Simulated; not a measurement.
```xyz
2
Lattice="3.209 0.000 0.000 0.000 3.209 0.000 0.000 0.000 3.209" Properties=species:S:1:pos:R:3 pbc="T T T" subject="Lattice dynamics of ScCu (Pm-3m)" method="DFT PBEsol, scalar-relativistic, plane waves, PAW; PAW set soft_1" program="unnamed code" settings_of_one_run="cutoff 420 eV, 16×16×16 k-mesh, 4×4×4 q-mesh, Methfessel-Paxton occupations, smearing width 0.2 eV, PAW set soft 1" cost="2 runs, 14 min in all on 4 threads of Arm Neoverse V1, shared host (the runs of this entry)" notes="The program’s warnings: eigensolver not converged. With no gap, or one that is small against the smearing, the frequencies hang on the k mesh and the smearing, most of all near Kohn anomalies. The PAW files were made for PBE and serve the other functionals too. A phonon run warned that its eigensolver left some bands unconverged in a pass. These are harmonic frequencies at zero temperature: anharmonic shifts, linewidths and thermal expansion are left out." space_group_within_0p01_a="Pm-3m" volume_per_atom="16.5 Å³" electronic_character="no gap on this mesh" highest_optical_mode_at_the_zone_centre_no_lo_to_term="194 cm⁻¹" lowest_optical_zone_centre_mode="194 cm⁻¹" lowest_mode_on_the_q_mesh_acoustic_modes_at_gamma_apart="29.4 cm⁻¹" highest_frequency_on_the_path_or_at_a_solved_wavevector="244 cm⁻¹" zero_point_energy_per_atom="27.2 meV" heat_capacity_at_300_k="23.8 J/(mol atoms K)" vibrational_entropy_at_300_k="36.9 J/(mol atoms K)" debye_temperature_second_moment="295 K" imaginary_modes_on_the_4x4x4_q_mesh="none"
Sc    1.605    1.605    1.605
Cu    0.000    0.000    0.000
```

[Logs are printed without paths, hosts, clocks, repeated set-up lines and the standing remarks that a program may print on its own settings, such as how far it seeks lower states.]

[Hosts, paths, dates, database ids (printed as entryN), source tags and the programs' standing remarks are cut or masked in the printed files.]
